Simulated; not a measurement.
## K2MnF4: parallel and opposed starts

A self-consistent run ends on one state, which hangs on the start. Several orders of K2MnF4 are therefore started and their energies compared.

Program: an electronic-structure code. Level of theory: PBEsol with U = 4 eV on Mn d; plane-wave spin-polarised DFT, collinear, default PAW files, self-consistent single point. Results are calculated unless marked as measured.

## 1. Starting point

It takes space group I4/mmm (No. 139, tetragonal). Conventional cell: a = 4.155 Å, b = 4.155 Å, c = 13.205 Å, α = 90.00°, β = 90.00°, γ = 90.00°. Nearest to K lie 9 F at 2.57 to 2.94 Å. Nearest to Mn lie 6 F at 2.08 to 2.11 Å. F has 1 Mn at 2.11 Å and 5 K at 2.57 to 2.94 Å nearest. Nearest to F lie 2 Mn at 2.08 Å and 4 K at 2.83 Å. Farther neighbours and most contacts between anions are not listed.

## 2. Start 1: ferro +

The first start has every moment pointing the same way.

File input.yaml:

```yaml
crystal:
  lattice:
    - [-2.0772624907, 2.0772624907, 6.6026141414]
    - [2.0772624907, -2.0772624907, 6.6026141414]
    - [2.0772624907, 2.0772624907, -6.6026141414]
  atoms:
    - { symbol: K, position: [0.35459956, 0.35459956, 0.0] }
    - { symbol: K, position: [0.64540044, 0.64540044, 0.0] }
    - { symbol: Mn, position: [0.0, 0.0, 0.0], spin: 4.5 }
    - { symbol: F, position: [0.15976346, 0.15976346, 0.0] }
    - { symbol: F, position: [0.84023654, 0.84023654, 0.0] }
    - { symbol: F, position: [0.5, 0.0, 0.5] }
    - { symbol: F, position: [0.0, 0.5, 0.5] }
magnetization:
  spin_polarized: true
kpoints:
  mp_grid: { grid: [10, 10, 10] }
hamiltonian:
  xc: pbesol
  hubbard:
    sites: [{ species: Mn, l: d, u_eff: 4.0 }]
    projectors: ortho-atomic
scf:
  occupations: { method: fermi_dirac, width: 0.02 }
checkpoint:
  write: ground.run
  compress: false
  write_wavefunctions: false
  write_every: 100000
```

Command:

```bash
$ dft run input.yaml --threads 8 --pin off --max-ram 15360MiB --backend cpu --events-out ev --progress --plain --runs-dir out
```

Numbers of over 12 decimals in the logs are rounded to 6 here.

Log:

```text
basis.fft_grid_basis auto: the FFT boxes are laid along the combinations [[1, 0, 1], [0, 1, 1], [0, 0, 1]] of the cell's own vectors, 4.155, 4.155 and 7.227 Å long. The dense box has 30×30×50 points. Along the cell's own vectors, as sized, it would have 50×50×50, 2.78 times as many. Of the 16 symmetry operations that the crystal satisfies within crystal.symmetry.tolerance (time reversal apart; of a slab, those that k [...]
Engine: dft, aarch64-unknown-linux-gnu
Pseudopotentials: kind: paw
Pseudopotential: K, paw, valence charge 9, recommended cutoff 420 eV (normal), K.paw
Pseudopotential: Mn, paw, valence charge 15, recommended cutoff 420 eV (normal), Mn.paw
Pseudopotential: F, paw, valence charge 7, recommended cutoff 420 eV (normal), F.paw
Functional definition: PBEsol
  exchange = pbesol_x
  correlation = pbesol_c
Crystal: 7 atoms, lattice volume = 113.962 Å³
Basis set: ecut = 420 eV, 2195 PW (Γ), FFT grids on a1+a3, a2+a3, a3
Bands: 40, of which v1, the nominal top of the filled ones, is band 31 counted from 1 (30 counted from 0)
Symmetry: 16 space group operations
Space group: I4/mmm (ITA 139), of the structure as read, at distance tolerance 4.8e-5 Å
Magnetic group: BNS 139.531 (UNI 1191), of the structure as read, at distance tolerance 4.8e-5 Å
k-points: 102 of 1000
Non-local potential: K, projectors of the file, l = 0: 3, l = 1: 2, l = 2: 2
Non-local potential: Mn, projectors of the file, l = 0: 3, l = 1: 2, l = 2: 3, l = 3: 1
Non-local potential: F, projectors of the file, l = 0: 2, l = 1: 2, l = 2: 1
PAW form: soft (Blöchl's): semilocal exchange-correlation on the pseudo side does not see the compensation charge
PAW frozen core: K, regenerated for the run's functional, and the local potential with it (the file was generated under x = pbe(κ = 0.804, μ = 0.219515), c = pbe(β = 0.066725))
PAW frozen core: Mn, regenerated for the run's functional, and the local potential with it (the file was generated under x = pbe(κ = 0.804, μ = 0.219515), c = pbe(β = 0.066725))
PAW frozen core: F, regenerated for the run's functional, and the local potential with it (the file was generated under x = pbe(κ = 0.804, μ = 0.219515), c = pbe(β = 0.066725))
PAW one-centre angular grid: K, 110 points (default); XC on 64 Gauss nodes
PAW one-centre angular grid: Mn, 590 points (default); XC on 64 Gauss nodes
PAW one-centre angular grid: F, 110 points (default); XC on 64 Gauss nodes
Initial density: superposition of atomic densities (chi_scale 0.1, normalization cell, long waves kept (reshape's long-wave potential 0.09 eV rms))
Starting moments: Σ|m| = 4.5 μB on 1 of 7 sites
Initial wavefunctions: pseudopotential atomic-orbital guess
Functional: x = pbesol(κ = 0.804, μ = 0.123457), c = pbesol(β = 0.046)
SCF iter   1: F=—  HF=-10126.571370 eV  |F-HF|=—  |Δ(HF+E_count)|=         —  Δρ=3.36e-1 (↑1.52e-1 ↓3.36e-1)  dr2=2.53e2  dr2_m=1.33e1  M=1.885 μB ∫|m|=1.888 μB  β_m=0.30  ethr=3.10e-3  ⟨swp⟩=8.5  Hψ=36799  notcnv=0  defer=1
preconditioner: auto → Kerker (q_TF=auto, 2.458 Å⁻¹)  [metal: Δε(μ)=0.002 eV  Ē_g=13.414 eV  σ=0.020 eV  W_gap=0.02  n_scr=32 (ndim 8)  ℏωp=24.3 eV  f_vac=0.047  D(μ)=17.43/eV (n_scr^D=286)]
spin=Collinear: Kerker preconditioning applied to the charge; magnetization (m = ρ↑ − ρ↓) channel mixes plain (no charge-response kernel on spin).
SCF iter   2: F=—  HF=-10109.437937 eV  |F-HF|=—  |Δ(HF+E_count)|=    1.71e1  Δρ=7.60e-2 (↑4.24e-2 ↓7.60e-2)  dr2=6.47e0  dr2_m=1.61e0  M=4.980 μB ∫|m|=4.980 μB  β_m=1.00  ethr=3.10e-3  ⟨swp⟩=5.7  Hψ=28154  notcnv=0  defer=565
SCF iter   3: F=—  HF=-10108.350798 eV  |F-HF|=—  |Δ(HF+E_count)|=    1.09e0  Δρ=3.01e-2 (↑2.28e-2 ↓3.01e-2)  dr2=2.58e0  dr2_m=4.83e-2  M=5.000 μB ∫|m|=5.004 μB  β_m=1.00  ethr=3.10e-3  ⟨swp⟩=3.3  Hψ=18470  notcnv=0  defer=664
SCF iter   4: F=—  HF=-10108.553637 eV  |F-HF|=—  |Δ(HF+E_count)|=   2.03e-1  Δρ=2.14e-2 (↑2.14e-2 ↓9.84e-3)  dr2=7.97e-1  dr2_m=8.91e-2  M=5.000 μB ∫|m|=5.004 μB  β_m=0.30  ethr=3.10e-3  ⟨swp⟩=3.9  Hψ=19429  notcnv=0  defer=644
Mixer restart at iter 4: flushing history
spin-set hold released at iteration 4 (site moments contracting): the magnetisation degrees of freedom join the quasi-Newton model from the next iteration; the mixer history was flushed
SCF iter   5: F=—  HF=-10108.607420 eV  |F-HF|=—  |Δ(HF+E_count)|=   5.38e-2  Δρ=1.05e-2 (↑1.05e-2 ↓5.84e-3)  dr2=3.47e-1  dr2_m=2.75e-2  M=5.000 μB ∫|m|=5.005 μB  β_m=0.51  ethr=1.31e-3  ⟨swp⟩=2.7  Hψ=15072  notcnv=0  defer=615
SCF iter   6: F=—  HF=-10108.795809 eV  |F-HF|=—  |Δ(HF+E_count)|=   1.88e-1  Δρ=3.59e-3 (↑3.31e-3 ↓3.59e-3)  dr2=1.34e-1  dr2_m=1.19e-3  M=5.000 μB ∫|m|=5.005 μB  β_m=0.68  ethr=5.68e-4  ⟨swp⟩=3.6  Hψ=16680  notcnv=0  defer=616
SCF iter   7: F=—  HF=-10108.789627 eV  |F-HF|=—  |Δ(HF+E_count)|=   6.18e-3  Δρ=1.69e-3 (↑1.69e-3 ↓1.69e-3)  dr2=3.91e-2  dr2_m=8.13e-5  M=5.000 μB ∫|m|=5.005 μB  β_m=0.84  ethr=2.19e-4  ⟨swp⟩=4.0  Hψ=13625  notcnv=0  defer=601
SCF iter   8: F=—  HF=-10108.783787 eV  |F-HF|=—  |Δ(HF+E_count)|=   5.84e-3  Δρ=1.34e-3 (↑1.34e-3 ↓1.16e-3)  dr2=9.81e-3  dr2_m=2.95e-4  M=5.000 μB ∫|m|=5.005 μB  β_m=0.77  ethr=6.40e-5  ⟨swp⟩=4.1  Hψ=15638  notcnv=0  defer=598
SCF iter   9: F=—  HF=-10108.780632 eV  |F-HF|=—  |Δ(HF+E_count)|=   3.15e-3  Δρ=3.69e-4 (↑3.69e-4 ↓3.65e-4)  dr2=2.60e-3  dr2_m=3.09e-5  M=5.000 μB ∫|m|=5.005 μB  β_m=0.88  ethr=1.61e-5  ⟨swp⟩=3.6  Hψ=13935  notcnv=0  defer=585
[...]
SCF iter  11: F=—  HF=-10108.780216 eV  |F-HF|=—  |Δ(HF+E_count)|=   1.10e-4  Δρ=2.90e-4 (↑2.90e-4 ↓2.78e-4)  dr2=3.64e-4  dr2_m=2.64e-6  M=5.000 μB ∫|m|=5.005 μB  β_m=0.85  ethr=1.44e-6  ⟨swp⟩=2.2  Hψ=13814  notcnv=0  defer=585
SCF iter  12: F=—  HF=-10108.780275 eV  |F-HF|=—  |Δ(HF+E_count)|=   5.98e-5  Δρ=9.16e-5 (↑9.16e-5 ↓8.87e-5)  dr2=4.13e-5  dr2_m=9.89e-7  M=5.000 μB ∫|m|=5.005 μB  β_m=0.91  ethr=5.96e-7  ⟨swp⟩=2.1  Hψ=12794  notcnv=0  defer=585
SCF iter  13: F=—  HF=-10108.780346 eV  |F-HF|=—  |Δ(HF+E_count)|=   7.01e-5  Δρ=2.38e-5 (↑2.26e-5 ↓2.38e-5)  dr2=4.08e-6  dr2_m=1.03e-8  M=5.000 μB ∫|m|=5.005 μB  β_m=0.96  ethr=6.77e-8  ⟨swp⟩=2.0  Hψ=13497  notcnv=0  defer=585
SCF iter  14: F=—  HF=-10108.780357 eV  |F-HF|=—  |Δ(HF+E_count)|=   1.12e-5  Δρ=1.18e-5 (↑1.18e-5 ↓5.83e-6)  dr2=2.00e-7  dr2_m=1.75e-8  M=5.000 μB ∫|m|=5.005 μB  β_m=0.98  ethr=6.70e-9  ⟨swp⟩=2.0  Hψ=12204  notcnv=0  defer=585
iter 15 met the thresholds in force, and the SCF goes on: an eigenvalue changes by 1.16 meV, over its tolerance of 0.50 meV (output.eigenvalues, Limitations)
SCF iter  15: F=-10108.780357 eV  HF=-10108.780357 eV  |F-HF|=3.04e-8  |Δ(HF+E_count)|=   1.65e-7  Δρ=5.88e-6 (↑5.88e-6 ↓3.04e-6)  dr2=4.94e-8  dr2_m=5.81e-9  M=5.000 μB ∫|m|=5.005 μB  β_m=0.88  ethr=1.64e-10  ⟨swp⟩=11.6  Hψ=34005  notcnv=0
iter 16 met the thresholds in force, and the SCF goes on: an eigenvalue changes by 0.15 meV, over its tolerance of 0.06 meV (output.eigenvalues, Limitations)
SCF iter  16: F=-10108.780357 eV  HF=-10108.780357 eV  |F-HF|=1.79e-8  |Δ(HF+E_count)|=   1.60e-8  Δρ=1.67e-6 (↑1.67e-6 ↓1.06e-6)  dr2=7.21e-9  dr2_m=2.61e-10  M=5.000 μB ∫|m|=5.005 μB  β_m=1.00  ethr=8.10e-11  ⟨swp⟩=1.0  Hψ=22738  notcnv=0
Mixer restart at iter 16: flushing history
SCF iter  17: F=-10108.780357 eV  HF=-10108.780357 eV  |F-HF|=7.06e-9  |Δ(HF+E_count)|=   2.45e-8  Δρ=1.91e-6 (↑1.91e-6 ↓1.05e-6)  dr2=6.85e-9  dr2_m=3.56e-10  M=5.000 μB ∫|m|=5.005 μB  ethr=1.18e-11  ⟨swp⟩=1.0  Hψ=22773  notcnv=0
SCF 1 converged in 17 iterations: F = -10108.780357 eV  dr2 = 6.85e-9
  greatest PAW one-centre occupation: 1.005 electrons in one spin orbital (limit 2), on the Mn atom at site 2 (counted from 0), in its partial waves of l = 1
SCF converged after 17 iterations
an eigenvalue changed by more than its tolerance at an iteration that met the thresholds in force, so the SCF went on 2 times, its first undamped step at iteration 16: the last check found none over its tolerance
Magnetization: 5.0000 μB (33.0000 up, 28.0000 down)
Absolute magnetization: 5.0051 μB (∫|ρ↑−ρ↓|, with the PAW one-centre terms)
Spin contamination: 0.0042 ħ² per cell (⟨S²⟩ above its minimum at these occupations)
Per-site moments (μB) at R_I (Å): [(0.0010134, 1.061303), (0.0010134, 1.061303), (4.179738, 0.856871), (0.029288, 0.870257), (0.029288, 0.870257), (0.054612, 0.856871), (0.054612, 0.856871)]
Free energy (F): -10108.780357 eV
Harris-Foulkes:  -10108.780357 eV  (|F-HF|=7.06e-9)
Internal energy: -10108.780357 eV  (E = F + TS)
E sigma→0 (E₀):  -10108.780357 eV
Fermi energy:    6.679292 eV
--- Per-component energies (eV) ---
  E_band       = -678.721318
  E_kinetic    = 1632.043975
  E_local      = -6788.726976  (includes V_loc(G=0)·N_el)
  E_nonlocal   = 580.423173
  E_hartree    = 2707.296392
  E_xc         = -692.254081
  E_vxc        = -875.208311  (∫ρ·V_xc dr)
  E_hubbard    = 0.502095  (on-site DFT+U / exact-exchange correction)
  E_vhub       = -9.482453  (the Hubbard potential's part of the band-sum identity)
  E_paw        = -3577.225566  (= ΣΔE_a)
  E_vpaw       = -632.367836  (= ΣTr[D̂ρ^β])
  E_aug_tail   = 0.008076  (compensation charges beyond the density's cutoff)
  E_ewald      = -3971.402635
  E_core_change = 0.555191  (= ΣΔE_core)
  E_smearing   = -0.000000  (= −TS)
  E_closure    = 0.000000  (closes the sum)
  Σ components = -10108.780357   (vs F -10108.780357, Δ=0.00e0)
Occupation matrices written to <dir>
```

It took 14 s on 8 threads of Arm Neoverse V2, shared host; peak memory 1.1 GiB.

Site moment by atom:

| atom | site moment (μB) |
| --- | --- |
| K1 | 0.00 |
| K2 | 0.00 |
| Mn3 | 4.18 |
| F4 | 0.03 |
| F5 | 0.03 |
| F6 | 0.05 |
| F7 | 0.05 |

The run ends ferromagnetic, with moments up to 4.18 μB.

## 3. Start 2: antiferro q=(0,0,1/2) +−

Wavevectors q are in fractions of the reciprocal vectors of the first cell as typed.

Now an order with opposed moments, at the same cutoff and smearing.

To compare like with like, the orbital state of the lowest run so far is carried over.

The cell is doubled to 14 atoms to hold this order.

File input.yaml:

```yaml
crystal:
  lattice:
    - [-2.0772624907, 2.0772624907, 6.6026141414]
    - [2.0772624907, -2.0772624907, 6.6026141414]
    - [4.1545249814, 4.1545249814, -13.2052282828]
  atoms:
    - { symbol: K, position: [0.35459956, 0.35459956, 0.0] }
    - { symbol: K, position: [0.35459956, 0.35459956, 0.5] }
    - { symbol: K, position: [0.64540044, 0.64540044, 0.0] }
    - { symbol: K, position: [0.64540044, 0.64540044, 0.5] }
    - { symbol: Mn, position: [0.0, 0.0, 0.0], spin: 4.5 }
    - { symbol: Mn, position: [0.0, 0.0, 0.5], spin: -4.5 }
    - { symbol: F, position: [0.15976346, 0.15976346, 0.0] }
    - { symbol: F, position: [0.15976346, 0.15976346, 0.5] }
    - { symbol: F, position: [0.84023654, 0.84023654, 0.0] }
    - { symbol: F, position: [0.84023654, 0.84023654, 0.5] }
    - { symbol: F, position: [0.5, 0.0, 0.25] }
    - { symbol: F, position: [0.5, 0.0, 0.75] }
    - { symbol: F, position: [0.0, 0.5, 0.25] }
    - { symbol: F, position: [0.0, 0.5, 0.75] }
magnetization:
  spin_polarized: true
kpoints:
  mp_grid: { grid: [10, 10, 5] }
hamiltonian:
  xc: pbesol
  hubbard:
    occupation_matrices:
      a2_more:
        matrix:
          - [0.9961, 0.0, 0.0, 0.0, 0.0]
          - [0.0, 0.998, 0.0, 0.0, 0.0]
          - [0.0, 0.0, 0.998, 0.0, 0.0]
          - [0.0, 0.0, 0.0, 0.9952, 0.0]
          - [0.0, 0.0, 0.0, 0.0, 0.998]
      a2_less:
        matrix:
          - [0.0866, 0.0, 0.0, 0.0, 0.0]
          - [0.0, 0.0297, 0.0, 0.0, 0.0]
          - [0.0, 0.0, 0.0297, 0.0, 0.0]
          - [0.0, 0.0, 0.0, 0.0809, 0.0]
          - [0.0, 0.0, 0.0, 0.0, 0.0285]
    sites:
      - { site: 4, l: d, u_eff: 4.0, starting_ns: [{ spin: up, occupation_matrix: a2_more }, { spin: down, occupation_matrix: a2_less }] }
      - { site: 5, l: d, u_eff: 4.0, starting_ns: [{ spin: up, occupation_matrix: a2_less }, { spin: down, occupation_matrix: a2_more }] }
    projectors: ortho-atomic
scf:
  occupations: { method: fermi_dirac, width: 0.02 }
  lower_state_search: "off"
checkpoint:
  write: ground.run
  compress: false
  write_wavefunctions: false
  write_every: 100000
```

Log:

```text
[...]
Crystal: 14 atoms, lattice volume = 227.923 Å³
Basis set: ecut = 420 eV, 4417 PW (Γ), FFT grids on a1+a2+a3, a2, −a1+a2
Bands: 80, of which v1, the nominal top of the filled ones, is band 61 counted from 1 (60 counted from 0)
Symmetry: 8 space group operations
[...]
k-points: 93 of 500
[...]
Starting moments: Σ|m| = 9 μB on 2 of 14 sites
Starting magnetic order: antiferromagnet; a translation exchanges its spin sublattices: spin-degenerate at every k-point
[...]
SCF iter   1: F=—  HF=-20253.448976 eV  |F-HF|=—  |Δ(HF+E_count)|=         —  Δρ=2.55e-1 (↑2.55e-1 ↓2.55e-1)  dr2=4.92e2  dr2_m=2.37e1  M=0.000 μB ∫|m|=2.994 μB  β_m=0.30  ethr=3.10e-3  ⟨swp⟩=6.4  Hψ=29267  notcnv=0  defer=452
[...]
SCF iter   2: F=—  HF=-20219.942449 eV  |F-HF|=—  |Δ(HF+E_count)|=    3.35e1  Δρ=6.00e-2 (↑6.00e-2 ↓6.00e-2)  dr2=1.18e1  dr2_m=3.22e0  M=0.000 μB ∫|m|=9.632 μB  β_m=1.00  ethr=3.10e-3  ⟨swp⟩=11.5  Hψ=38151  notcnv=0  defer=974
[...]
spin=Collinear: Resta preconditioning applied to the charge; magnetization (m = ρ↑ − ρ↓) channel mixes plain (no charge-response kernel on spin).
SCF iter   3: F=—  HF=-20217.005051 eV  |F-HF|=—  |Δ(HF+E_count)|=    2.94e0  Δρ=2.52e-2 (↑2.52e-2 ↓2.52e-2)  dr2=4.45e0  dr2_m=5.93e-2  M=0.000 μB ∫|m|=9.731 μB  β_m=1.00  ethr=3.10e-3  ⟨swp⟩=5.0  Hψ=16522  notcnv=0  defer=1033
[...]
SCF iter  14: F=-20217.605314 eV  HF=-20217.605314 eV  |F-HF|=1.16e-10  |Δ(HF+E_count)|=   1.80e-8  Δρ=2.71e-7 (↑2.71e-7 ↓2.71e-7)  dr2=3.79e-10  dr2_m=2.94e-11  M=0.000 μB ∫|m|=9.752 μB  ethr=7.12e-12  ⟨swp⟩=1.0  Hψ=18166  notcnv=0
SCF 1 converged in 14 iterations: F = -20217.605314 eV  dr2 = 3.79e-10
[...]
SCF converged after 14 iterations
[...]
Magnetization: 0.0000 μB (61.0000 up, 61.0000 down)
Absolute magnetization: 9.7551 μB (∫|ρ↑−ρ↓|, with the PAW one-centre terms)
[...]
Per-site moments (μB) at R_I (Å): [(0.000559393, 1.061303), (-0.000559393, 1.061303), (0.000559393, 1.061303), (-0.000559393, 1.061303), (4.163680, 0.856871), (-4.163680, 0.856871), (0.027679, 0.870257), (-0.027679, 0.870257), (0.027679, 0.870257), (-0.027679, 0.870257), (2.6178749983504078e-17, 0.856871), (-3.216263132304385e-17, 0.856871), (-4.650775837145155e-18, 0.856871), (-1.953571612599727e-18, 0.856871)]
Free energy (F): -20217.605314 eV
[...]
Internal energy: -20217.605314 eV  (E = F + TS)
E sigma→0 (E₀):  -20217.605314 eV
Fermi energy:    6.294823 eV
[...]
--- Specified on-site occupations, and those of the state reported ---
  electrons in the specified blocks: 10.4814 specified, 10.5051 found
  site 4 (l=d) ↓: largest change of an orbital's occupation 0.0073; electrons 0.2554 specified, 0.2668 found; spectral distance 0.0078
  site 5 (l=d) ↑: largest change of an orbital's occupation 0.0073; electrons 0.2554 specified, 0.2668 found; spectral distance 0.0078
[...]
Occupation matrices written to <dir>
```

Run time: 23 s. Hardware: 8 threads; peak memory 2.8 GiB; 3 min of CPU time.

Site moment by atom:

| atom | site moment (μB) |
| --- | --- |
| K1 | 0.00 |
| K2 | 0.00 |
| K3 | 0.00 |
| K4 | 0.00 |
| Mn5 | 4.16 |
| Mn6 | -4.16 |
| F7 | 0.03 |
| F8 | -0.03 |
| F9 | 0.03 |
| F10 | -0.03 |
| F11 | 0.00 |
| F12 | 0.00 |
| F13 | 0.00 |
| F14 | 0.00 |

The run ends antiferromagnetic, with moments up to 4.16 μB, 3.19 meV an atom below the first run in free energy.

(Continued in part 2 of 2.)

[Logs and program files are shortened in this print: banners, set-up blocks, solver, clock and traceback lines can be left out without a mark of their own.]

[Logs are printed without paths, hosts, clocks, repeated set-up lines and the standing remarks that a program may print on its own settings, such as how far it seeks lower states.]

[Hosts, paths, dates, database ids (printed as entryN), source tags and the programs' standing remarks are cut or masked in the printed files.]

[Where a cell is said to come from a database of computed structures, the database is the Materials Project.]
